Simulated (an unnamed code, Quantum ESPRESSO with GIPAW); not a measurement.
# 19F assignment in KY3F10

The values are calculated: DFT, PBEsol, plane-wave PAW (pslibrary 1.0.0 recipes), scalar-relativistic, GIPAW shieldings (Quantum ESPRESSO with GIPAW, a patched development version). Shifts follow from reference lines fitted to measured solids with this functional and these files. 19F: δ = (90.6 − σ) / 1.258, zero at CFCl3, fitted to 14 measured values, from BaF2, BaLiF3, CdF2, InF3, K3YF6, KF, LiF, MgF2 and NaF and others, with a scatter of 7.1 ppm r.m.s. (CaF2, LaF3 and ScF3 fall off this line, as semilocal functionals put their cations' empty d or f shells too low, and are left out), on σ without the shape term. Kinds of site that fitted badly were split off after the misses were seen, so the scatter is that of the points kept. Spans are on the shift scale.

```cif
data_structure
_symmetry_space_group_name_H-M 'P 1'
_symmetry_Int_Tables_number 1
_cell_length_a 6.1474
_cell_length_b 6.1474
_cell_length_c 6.1474
_cell_angle_alpha 93.280
_cell_angle_beta 93.280
_cell_angle_gamma 93.280
_cell_volume 231.12
loop_
_atom_site_label
_atom_site_type_symbol
_atom_site_fract_x
_atom_site_fract_y
_atom_site_fract_z
_atom_site_occupancy
Y1 Y 0.99275 0.51682 0.51682 1
Y2 Y 0.51682 0.99275 0.51682 1
Y3 Y 0.51682 0.51682 0.99275 1
K4 K 0.06341 0.06341 0.06341 1
F5 F 0.77709 0.49179 0.77709 1
F6 F 0.77709 0.77709 0.49179 1
F7 F 0.82560 0.18772 0.47193 1
F8 F 0.82560 0.47193 0.18772 1
F9 F 0.49179 0.77709 0.77709 1
F10 F 0.47193 0.18772 0.82560 1
F11 F 0.47193 0.82560 0.18772 1
F12 F 0.32173 0.32173 0.32173 1
F13 F 0.18772 0.47193 0.82560 1
F14 F 0.18772 0.82560 0.47193 1
```

The cell is a computed entry of the Materials Project; it need not be the form that is stable at ambient conditions. The coordinates shown are those after relaxation (atoms relaxed).

The F sites:

```csv
site,atom no.,atoms in cell,site symmetry,surroundings,bonds (Å)
F(1),5,3,m,bound to Y2,2.142
F(2),7,6,1,bound to Y2K,2.21 to 3.06
F(3),12,1,3m,bound to KY3,2.59 to 2.71
```

The lines to be assigned:

```csv
line,δ_iso (ppm),relative area,span (ppm),skew
A,5.3,3,270.0,0.67
B,-40.3,6,220.7,0.81
C,-148.4,1,13.8,-1.00
```

Simulated spectrum: 19F MAS at 40 kHz, 23.5 T (941.8 MHz), lines broadened by 2 ppm; rigid lattice, with dipolar and J couplings left out. Lines over 1.5 % of the strongest (ppm: area): 132.7: 0.04, 90.2: 0.20, 87.1: 0.03, 47.8: 0.46, 44.7: 0.25, 5.3: 0.23, 2.2: 1.00, -37.2: 0.12, -40.3: 0.65, -79.6: 0.21, -82.8: 0.31, -122.1: 0.09, -125.2: 0.39, -148.4: 0.46, -164.6: 0.04, -167.7: 0.12, -210.2: 0.04.

**Question.** Which site gives which line?

The calculated assignment is A is F(1) (bound to Y2); B is F(2) (bound to Y2K); C is F(3) (bound to KY3). The areas settle A, B and C, whose multiplicities are unique. F(3) lies on an axis of order three or more, which demands an axial or isotropic tensor.

Wall times in the study that this comes from, which may hold more runs than are used here (PBEsol, KY3F10, 14 atoms, k-mesh 3×3×3, cutoff 55 Ry), all on 4 MPI ranks of Arm Neoverse V2, shared host:

| program | run | wall time |
| --- | --- | --- |
| Quantum ESPRESSO | SCF | 50 s |
| Quantum ESPRESSO's gipaw.x | NMR shieldings | 8.9 min |

Each time is that of one step. Some steps read the files of earlier runs, which need not all be listed here.

[Banner, clock, file and message-heading lines were taken out of the pw.x and gipaw.x logs.]

[Logs are printed without paths, hosts, clocks, repeated set-up lines and the standing remarks that a program may print on its own settings, such as how far it seeks lower states.]

[Hosts, paths, dates, database ids (printed as entryN), source tags and the programs' standing remarks are cut or masked in the printed files.]

[This study's Quantum ESPRESSO runs used a patched development version (8.0dev).]
